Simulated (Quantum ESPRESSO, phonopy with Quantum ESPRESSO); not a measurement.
# BeS (F-43m): phonons against volume, part 6 of 8

Which modes of BeS drive its thermal expansion?

What experiment has found for this phase:
- heat capacity C_P per formula unit 34.2 J/mol/K and bulk modulus 105 GPa near room temperature (given in “High-Throughput Prediction of Finite-Temperature Properties using the Quasi-Harmonic Approximation”, 2016, arXiv:1603.06924)

Quantum ESPRESSO 7.5; DFT LDA, scalar-relativistic, plane waves, GBRV ultrasoft pseudopotentials.

So far. Step 5 (Zone-centre response): The Born charges sum to zero within 0.053 e; the rest is removed before use. Acoustic frequencies in this log differ from zero by the error of the sum rule, which ph.x does not impose. Step 6 (A displaced supercell): At this level the gap is 2.81 eV on the k-mesh of the self-consistent run, which can miss the band edges.

The database entry behind the starting cell differs from later determinations by our own check (0.1 to 0.3 % short, probably kX units), so it need not match the best structure at ambient conditions.

## Step 8: Phonons, V/V0 1

This step: DFT LDA, scalar-relativistic, plane waves, GBRV ultrasoft pseudopotentials (phonopy with Quantum ESPRESSO 4.10.0 / 7.5).

It took 67 s on 8 threads of Arm Neoverse V2, shared host.

Numbers from this step:

| Property | Result |
| --- | --- |
| point group | -43m |
| highest frequency | 681.2 cm⁻¹ |
| Debye temperature from the second moment | 850 K |
| lowest frequency on the path | 0 cm⁻¹ |
| zero-point energy | 0.1551 eV/cell |
| Γ frequencies | 0, 0, 0, 593.5, 593.5, 593.5 cm⁻¹ (negative: imaginary) |

Phonopy, LO-TO term from ph.x's tensors. Phonon branches along the path, in cm⁻¹:

```tsv
point	branch 1	branch 2	branch 3	branch 4	branch 5	branch 6
Γ	0	0	0	594	594	681
halfway	154	154	263	570	570	679
X	229	229	377	542	542	675
halfway	225	250	370	545	548	664
U	212	288	352	554	564	639
jump to K	212	288	352	554	564	639
halfway	130	193	271	581	585	649
Γ	0	0	0	594	594	681
halfway	113	113	256	585	585	660
L	162	162	374	576	576	631
halfway	194	248	357	564	588	617
W	262	265	346	547	590	617
halfway	245	246	364	544	557	654
X	229	229	377	542	542	675
```

The phonon branches as a text plot (rows in cm⁻¹):

```
    667 |****************        ************                ****
    639 |                **   ***            ********       *
    610 |                  ***                       *******
    582 |*******           **********************************
    553 |       ************                          ***********
    525 |
    497 |
    468 |
    440 |
    412 |
    383 |          *****                         ****          **
    355 |         *     ****                   **    **********
    326 |                   **
    298 |       **        **  **             **
    270 |     **        **  **  *           *          ******
    241 |            ***      **                      * **   ****
    213 |    *    ***  ****      **        *         * *
    184 |       **         ***  *                   ***
    156 |     **              ** ****          ******
    128 |  ***                  *        **  **
     99 |                        ****      **
     71 | ***                      ***  ***
     43 | *                          *  *
     14 |*                            **
         Γ           X  U|K            Γ         L        W     X
```

Harmonic. Thermo, by row:

```tsv
T (K)	F_vib (meV/atom)	S (J/mol-atom/K)	C_V (J/mol-atom/K)
0	77.57	0	0
50	77.51	0.448	1.374
100	76.77	2.675	5.593
150	74.61	5.707	9.554
200	70.82	8.94	12.97
250	65.35	12.14	15.67
300	58.26	15.18	17.69
350	49.65	18.03	19.18
400	39.62	20.67	20.29
450	28.27	23.11	21.13
500	15.7	25.37	21.76
550	2	27.46	22.26
600	-12.74	29.42	22.65
650	-28.47	31.25	22.96
700	-45.11	32.96	23.22
750	-62.6	34.57	23.43
800	-80.91	36.08	23.6
850	-99.99	37.52	23.75
900	-119.8	38.88	23.87
950	-140.3	40.17	23.98
1000	-161.4	41.41	24.07
```

The modes has structure finer than the step of the table below, so its rows give means over 25 cm⁻¹, whole bins alone (the curve runs from -10 to 712 cm⁻¹). Peaks (cm⁻¹: height): Be 580.0: 0.0497, 625.4: 0.0176; S 216.9: 0.0133, 348.5: 0.0229, 580.0: 0.0104.

Phonopy on the run's constants, 21x21x21 mesh, Gaussian sigma 5.2 cm⁻¹. The modes by wavenumber; means over each step; values in 1/cm⁻¹/cell:

```tsv
wavenumber (cm⁻¹)	Be	S
25	3.3e-5	1.2e-4
50	1.4e-4	5.0e-4
75	3.1e-4	0.00112
100	5.9e-4	0.00220
125	0.00103	0.00392
150	0.00187	0.00734
175	0.00292	0.0119
200	0.00300	0.0128
225	0.00273	0.0124
250	0.00172	0.00928
275	0.00137	0.00866
300	5.4e-4	0.00418
325	5.2e-4	0.00681
350	5.0e-4	0.0178
375	4.9e-5	0.00371
400	0	5.5e-6
425	0	0
450	0	0
475	0	0
500	0	0
525	3.5e-4	8.6e-5
550	0.0175	0.00414
575	0.0398	0.00849
600	0.00966	0.00160
625	0.0152	1.0e-3
650	0.0128	0.00105
675	0.00731	9.4e-4
```

No LO-TO term. The modes at Γ (shares of kinetic energy by element, %):

```tsv
mode	frequency (cm⁻¹)	symmetry	Be %	S %
1	0.0	T2	22	78
2	0.0	T2	22	78
3	0.0	T2	22	78
4	593.5	T2	78	22
5	593.5	T2	78	22
6	593.5	T2	78	22
```

Displacements in mode 5 (593.5 cm⁻¹), the largest set to 1:
```
Be1  1.00  0.00  0.00
S2  -0.28  0.00  0.00
```

No mode is imaginary beyond numerical noise along the path.

The time given is that of the 2 pw.x runs on displaced cells behind this step.

## Step 9: Self-consistent run, V/V0 1.015

A tight ground state at this cell gives the energy of this member; its pressure is the stress at this cutoff, which can carry an offset from the finite basis.

This step: DFT LDA, scalar-relativistic, plane waves, GBRV ultrasoft pseudopotentials (Quantum ESPRESSO 7.5).

System of this step: BeS. It takes space group F-43m (No. 216, cubic). The conventional cell has a = 4.821 Å, b = 4.821 Å, c = 4.821 Å, α = 90.00°, β = 90.00°, γ = 90.00°. Be has 4 S at 2.09 Å nearest. Nearest to S lie 4 Be at 2.09 Å. Farther neighbours and most contacts between anions are not listed.

The input, scf.in:

```
 &control
    calculation='scf',
    prefix='x',
    outdir='./tmp',
    pseudo_dir='./pseudo',
    tprnfor=.true.,
    tstress=.true.,
 /
 &system
    ibrav=0,
    nat=2,
    ntyp=2,
    ecutwfc=45.0,
    ecutrho=270.0,
    occupations='fixed',
    nbnd=7,
 /
 &electrons
    conv_thr=1.0d-12,
    mixing_beta=0.7,
    electron_maxstep=100,
 /
ATOMIC_SPECIES
 Be      9.0122  Be.upf
 S      32.0600  S.upf
CELL_PARAMETERS angstrom
     0.000000000    2.410650508    2.410650508
     2.410650508    0.000000000    2.410650508
     2.410650508    2.410650508    0.000000000
ATOMIC_POSITIONS crystal
 Be     0.000000000   0.000000000   0.000000000
 S      0.250000000   0.250000000   0.250000000
K_POINTS automatic
 6 6 6 0 0 0
```

On the command line:

```
$ OMP_NUM_THREADS=1 mpirun -n 8 pw.x -nk 8 -in scf.in > scf.out
```

The program printed:

```text
[banner, memory and clock lines left out]
Program PWSCF v.7.5

     Message from routine setup:
     using ibrav=0 with symmetry is DISCOURAGED, use correct ibrav instead

     G-vector sticks info

     bravais-lattice index     =            0
     lattice parameter (alat)  =       6.4424  a.u.
     unit-cell volume          =     189.0729 (a.u.)^3
     number of atoms/cell      =            2
     number of atomic types    =            2
     number of electrons       =        10.00
[...]
atom    2 type  2   force =     0.00000000    0.00000000   -0.00000000

     Total force =     0.000000     Total SCF correction =     0.000000

     Computing stress (Cartesian axis) and pressure

          total   stress  (Ry/bohr**3)                   (kbar)     P=      -14.88
  -0.00010116   0.00000000   0.00000000          -14.88        0.00        0.00
   0.00000000  -0.00010116  -0.00000000            0.00      -14.88       -0.00
   0.00000000  -0.00000000  -0.00010116            0.00       -0.00      -14.88

     XML data file, charge density, pseudopotentials, collected wavefunctions
[key lines of the parts left out:]
!    total energy              =     -52.24968428 Ry
convergence has been achieved in   9 iterations
```

The job ended after 1.4 s (8 MPI ranks).

At this level the gap is 2.86 eV on the k-mesh of the self-consistent run, which can miss the band edges.

## Step 10: Born charges and dielectric tensor

In a polar crystal the Born charges and ε∞ give the long-range dipole term that a finite supercell misses. They are those of this k-mesh and were not tested on a denser one; where the gap is small they converge slowly, and the LO modes with them.

The input, ph.in:

```
phonons
 &inputph
    prefix='x',
    outdir='./tmp',
    fildyn='x.dyn',
    tr2_ph=1.0d-18,
    epsil=.true.,
 /
0.000000000 0.000000000 0.000000000
```

scf.in is that of step 9.

On the command line:

```
$ OMP_NUM_THREADS=1 mpirun -n 8 ph.x -nk 8 -in ph.in > ph.out
```

The program printed:

```text
[banner, memory and clock lines left out]
Program PHONON v.7.5

     ./tmp/x.save/

     IMPORTANT: XC functional enforced from input :
     Exchange-correlation= PZ
                           (   1   1   0   0   0   0   0)
     Any further DFT definition will be discarded
     Please, verify this is what you really want

     G-vector sticks info

     Reading collected, re-writing distributed wavefunctions in ./tmp/

     Number and degeneracy of irreps per q-point
       N         xq(1)         xq(2)         xq(3)   N irreps
[...]
freq (    1) =      -0.312892 [THz] =     -10.436948 [cm-1]
     freq (    2) =      -0.312892 [THz] =     -10.436948 [cm-1]
     freq (    3) =      -0.312892 [THz] =     -10.436948 [cm-1]
     freq (    4) =      17.407033 [THz] =     580.636112 [cm-1]
     freq (    5) =      17.407033 [THz] =     580.636112 [cm-1]
     freq (    6) =      17.407033 [THz] =     580.636112 [cm-1]
 **************************************************************************

     Mode symmetry, T_d (-43m)  point group:

     freq (   1-   3) =        -10.4  [cm-1]   --> T_2  G_15 P_4   I+R
     freq (   4-   6) =        580.6  [cm-1]   --> T_2  G_15 P_4   I+R
```

It took 12 s on 8 MPI ranks; 94 s of CPU time.

The Born charges sum to zero within 0.051 e; the rest is removed before use. Acoustic frequencies in this log differ from zero by the error of the sum rule, which ph.x does not impose.

## Step 11: Forces on a displaced cell

One atom (for the harmonic constants) or a pair of atoms (for the cubic ones) is moved by a few hundredths of an ångström; the forces on all atoms give a column of force constants. The threshold is tight because the forces are small.

System of this step: BeS. It takes space group Cm (No. 8, monoclinic). Conventional cell: a = 11.810 Å, b = 6.818 Å, c = 6.818 Å, α = 90.00°, β = 125.26°, γ = 90.00°. Nearest to Be lie 4 S at 2.07 to 2.10 Å. Nearest to Be lie 4 S at 2.09 Å. Be has 4 S at 2.09 Å nearest. Be has 4 S at 2.09 Å nearest. Farther neighbours and most contacts between anions are not listed.

The input, disp-00001.in:

```
 &control
    calculation='scf',
    prefix='x',
    outdir='./tmp',
    pseudo_dir='./pseudo',
    tprnfor=.true.,
    disk_io='none',
 /
 &system
    ibrav=0,
    nat=16,
    ntyp=2,
    ecutwfc=45.0,
    ecutrho=270.0,
    occupations='fixed',
    nbnd=42,
 /
 &electrons
    conv_thr=1.0d-11,
    mixing_beta=0.7,
    electron_maxstep=100,
 /
ATOMIC_SPECIES
 Be      9.0122  Be.upf
 S      32.0600  S.upf
CELL_PARAMETERS angstrom
     0.000000000    4.821301016    4.821301016
     4.821301016    0.000000000    4.821301016
     4.821301016    4.821301016    0.000000000
ATOMIC_POSITIONS crystal
 Be     0.002933261   0.000000000   0.000000000
 Be     0.500000000   0.000000000   0.000000000
 Be     0.000000000   0.500000000   0.000000000
 Be     0.500000000   0.500000000   0.000000000
 Be     0.000000000   0.000000000   0.500000000
 Be     0.500000000   0.000000000   0.500000000
 Be     0.000000000   0.500000000   0.500000000
 Be     0.500000000   0.500000000   0.500000000
 S      0.125000000   0.125000000   0.125000000
 S      0.625000000   0.125000000   0.125000000
 S      0.125000000   0.625000000   0.125000000
 S      0.625000000   0.625000000   0.125000000
 S      0.125000000   0.125000000   0.625000000
 S      0.625000000   0.125000000   0.625000000
 S      0.125000000   0.625000000   0.625000000
 S      0.625000000   0.625000000   0.625000000
K_POINTS automatic
 3 3 3 0 0 0
```

On the command line:

```
$ OMP_NUM_THREADS=1 mpirun -n 4 pw.x -nk 4 -in disp-00001.in > disp-00001.out
```

The program printed:

```text
[banner, memory and clock lines left out]
Program PWSCF v.7.5

     Message from routine setup:
     using ibrav=0 with symmetry is DISCOURAGED, use correct ibrav instead

     G-vector sticks info

     bravais-lattice index     =            0
     lattice parameter (alat)  =      12.8848  a.u.
     unit-cell volume          =    1512.5834 (a.u.)^3
     number of atoms/cell      =           16
     number of atomic types    =            2
     number of electrons       =        80.00
[...]
atom    1 type  1   force =    -0.00023034   -0.00541702   -0.00541702
     atom    2 type  1   force =     0.00000358    0.00078625    0.00078625
     atom    3 type  1   force =     0.00037751   -0.00054193    0.00041091
[...]
atom   15 type  2   force =    -0.00001881   -0.00000856   -0.00000856
     atom   16 type  2   force =     0.00001835   -0.00000833   -0.00000833

     Total force =     0.009135     Total SCF correction =     0.000001
     Message from routine punch:
     Nothing written, as per user request (disk_io='none')
[key lines of the parts left out:]
!    total energy              =    -417.99733031 Ry
convergence has been achieved in  17 iterations
```

Elapsed: 61 s, on 4 MPI ranks; 4.1 min of CPU time.

## Step 12: Lattice dynamics at this volume, V/V0 1.015

This step: DFT LDA, scalar-relativistic, plane waves, GBRV ultrasoft pseudopotentials (phonopy with Quantum ESPRESSO 4.10.0 / 7.5).

Run time: 61 s. Hardware: 8 threads.

Phonopy, LO-TO term from ph.x's tensors. The phonon branches at the labelled points (cm⁻¹):

```tsv
point	branch 1	branch 2	branch 3	branch 4	branch 5	branch 6
Γ	0	0	0	581	581	671
halfway	155	155	260	556	556	669
X	230	230	371	527	527	665
halfway	226	251	364	530	533	654
U	213	287	347	539	551	628
jump to K	213	287	347	539	551	628
halfway	130	193	267	568	571	639
Γ	0	0	0	581	581	671
halfway	114	114	252	572	572	650
L	162	162	369	562	562	620
halfway	194	247	352	550	576	605
W	262	265	340	532	580	604
halfway	246	246	358	530	544	644
X	230	230	371	527	527	665
```

The phonon branches as a text plot (rows in cm⁻¹):

```
    657 |****************        ************                ****
    629 |                **   ***            *******        *
    601 |                  ***                      ********
    573 |*****             **********************************
    546 |     *****    *******                      ***********
    518 |          *****                                     ****
    490 |
    462 |
    434 |
    406 |
    378 |            ***                         ****          **
    350 |         ***   ***                    **    **********
    322 |                  ***
    294 |       **        **  **             **
    266 |     **        **  **  *           *          ******
    238 |          *****      **                      * **   ****
    210 |    *    *     ****     **        *         * *
    182 |       **          **  *                 *****
    154 |     **              ** ****          *****
    126 |  ***                  *        ** ***
     98 |                        ****      *
     70 | ***                      ***  ***
     42 | *                          *  *
     14 |*                            **
         Γ           X  U|K            Γ         L        W     X
```

No mode is imaginary beyond numerical noise along the path. The highest zone-centre mode (no LO–TO term) moved by -2.1 % for a volume change of +1.5 %.

The time given is that of the 2 pw.x runs on displaced cells behind this step.

## Step 13: Ground state at this cell, V/V0 0.985

A tight ground state at this cell gives the energy of this member; its pressure is the stress at this cutoff, which can carry an offset from the finite basis.

This step: DFT LDA, scalar-relativistic, plane waves, GBRV ultrasoft pseudopotentials (Quantum ESPRESSO 7.5).

System of this step: BeS. Symmetry: F-43m, No. 216, cubic system. The conventional cell has a = 4.773 Å, b = 4.773 Å, c = 4.773 Å, α = 90.00°, β = 90.00°, γ = 90.00°. Nearest to Be lie 4 S at 2.07 Å. Nearest to S lie 4 Be at 2.07 Å. Farther neighbours and most contacts between anions are not listed.

scf.in: that of step 10 with these lines changed.

```diff
@@ -26,5 +26,5 @@
 CELL_PARAMETERS angstrom
-     0.000000000    2.410650508    2.410650508
-     2.410650508    0.000000000    2.410650508
-     2.410650508    2.410650508    0.000000000
+     0.000000000    2.386662344    2.386662344
+     2.386662344    0.000000000    2.386662344
+     2.386662344    2.386662344    0.000000000
 ATOMIC_POSITIONS crystal
```

On the command line:

```
$ OMP_NUM_THREADS=1 mpirun -n 8 pw.x -nk 8 -in scf.in > scf.out
```

The program printed:

```text
[banner, memory and clock lines left out]
Program PWSCF v.7.5

     Message from routine setup:
     using ibrav=0 with symmetry is DISCOURAGED, use correct ibrav instead

     G-vector sticks info

     bravais-lattice index     =            0
     lattice parameter (alat)  =       6.3783  a.u.
     unit-cell volume          =     183.4846 (a.u.)^3
     number of atoms/cell      =            2
     number of atomic types    =            2
     number of electrons       =        10.00
[...]
atom    2 type  2   force =     0.00000000    0.00000000    0.00000000

     Total force =     0.000000     Total SCF correction =     0.000000

     Computing stress (Cartesian axis) and pressure

          total   stress  (Ry/bohr**3)                   (kbar)     P=       15.76
   0.00010716   0.00000000  -0.00000000           15.76        0.00       -0.00
   0.00000000   0.00010716   0.00000000            0.00       15.76        0.00
  -0.00000000   0.00000000   0.00010716           -0.00        0.00       15.76

     XML data file, charge density, pseudopotentials, collected wavefunctions
[key lines of the parts left out:]
!    total energy              =     -52.24966574 Ry
convergence has been achieved in  10 iterations
```

Elapsed: 1.5 s, on 8 MPI ranks.

The run ends at a pressure of 1.58 GPa.

## Step 14: Zone-centre response

In a polar crystal the Born charges and ε∞ give the long-range dipole term that a finite supercell misses. They are those of this k-mesh and were not tested on a denser one; where the gap is small they converge slowly, and the LO modes with them.

ph.in is that of step 10.

scf.in is that of step 13.

On the command line:

```
$ OMP_NUM_THREADS=1 mpirun -n 8 ph.x -nk 8 -in ph.in > ph.out
```

The program printed:

```text
[banner, memory and clock lines left out]
Program PHONON v.7.5

     ./tmp/x.save/

     IMPORTANT: XC functional enforced from input :
     Exchange-correlation= PZ
                           (   1   1   0   0   0   0   0)
     Any further DFT definition will be discarded
     Please, verify this is what you really want

     G-vector sticks info

     Reading collected, re-writing distributed wavefunctions in ./tmp/

     Number and degeneracy of irreps per q-point
       N         xq(1)         xq(2)         xq(3)   N irreps
[...]
freq (    1) =       0.080434 [THz] =       2.683002 [cm-1]
     freq (    2) =       0.080434 [THz] =       2.683002 [cm-1]
     freq (    3) =       0.080434 [THz] =       2.683002 [cm-1]
     freq (    4) =      18.177788 [THz] =     606.345755 [cm-1]
     freq (    5) =      18.177788 [THz] =     606.345755 [cm-1]
     freq (    6) =      18.177788 [THz] =     606.345755 [cm-1]
 **************************************************************************

     Mode symmetry, T_d (-43m)  point group:

     freq (   1-   3) =          2.7  [cm-1]   --> T_2  G_15 P_4   I+R
     freq (   4-   6) =        606.3  [cm-1]   --> T_2  G_15 P_4   I+R
```

Run time: 12 s. Hardware: 8 MPI ranks.

ε∞:

```
5.65 0.00 0.00
0.00 5.65 0.00
0.00 0.00 5.65
```

The Born charges sum to zero within 0.055 e; the rest is removed before use. Acoustic frequencies in this log differ from zero by the error of the sum rule, which ph.x does not impose.

## Step 15: Forces on a displaced cell

One atom (for the harmonic constants) or a pair of atoms (for the cubic ones) is moved by a few hundredths of an ångström; the forces on all atoms give a column of force constants. The threshold is tight because the forces are small.

System of this step: BeS. It takes space group Cm (No. 8, monoclinic). Conventional cell: a = 11.692 Å, b = 6.751 Å, c = 6.751 Å, α = 90.00°, β = 125.26°, γ = 90.00°. Nearest to Be lie 4 S at 2.05 to 2.08 Å. Be has 4 S at 2.07 Å nearest. Nearest to Be lie 4 S at 2.07 Å. Farther neighbours and most contacts between anions are not listed.

disp-00001.in: that of step 11 with these lines changed.

```diff
@@ -26,7 +26,7 @@
 CELL_PARAMETERS angstrom
-     0.000000000    4.821301016    4.821301016
-     4.821301016    0.000000000    4.821301016
-     4.821301016    4.821301016    0.000000000
+     0.000000000    4.773324689    4.773324689
+     4.773324689    0.000000000    4.773324689
+     4.773324689    4.773324689    0.000000000
 ATOMIC_POSITIONS crystal
- Be     0.002933261   0.000000000   0.000000000
+ Be     0.002962743   0.000000000   0.000000000
  Be     0.500000000   0.000000000   0.000000000
```

On the command line:

```
$ OMP_NUM_THREADS=1 mpirun -n 4 pw.x -nk 4 -in disp-00001.in > disp-00001.out
```

The program printed:

```text
[banner, memory and clock lines left out]
Program PWSCF v.7.5

     Message from routine setup:
     using ibrav=0 with symmetry is DISCOURAGED, use correct ibrav instead

     G-vector sticks info

     bravais-lattice index     =            0
     lattice parameter (alat)  =      12.7566  a.u.
     unit-cell volume          =    1467.8765 (a.u.)^3
     number of atoms/cell      =           16
     number of atomic types    =            2
     number of electrons       =        80.00
[...]
atom    1 type  1   force =    -0.00025271   -0.00586749   -0.00586749
     atom    2 type  1   force =     0.00000342    0.00079599    0.00079599
     atom    3 type  1   force =     0.00038054   -0.00054435    0.00041751
[...]
atom   15 type  2   force =    -0.00001935   -0.00000963   -0.00000963
     atom   16 type  2   force =     0.00001874   -0.00000938   -0.00000938

     Total force =     0.009958     Total SCF correction =     0.000001
     Message from routine punch:
     Nothing written, as per user request (disk_io='none')
[key lines of the parts left out:]
!    total energy              =    -417.99716842 Ry
convergence has been achieved in  17 iterations
```

The job ended after 58 s (4 MPI ranks).

[end of part 6 of 8]

[Logs are printed without paths, hosts, clocks, repeated set-up lines and the standing remarks that a program may print on its own settings, such as how far it seeks lower states.]

[Hosts, paths, dates, database ids (printed as entryN), source tags and the programs' standing remarks are cut or masked in the printed files.]

[A step with changed settings may run another functional than the one named; its input shows which.]

[Of the runs on displaced cells, only some may be shown.]
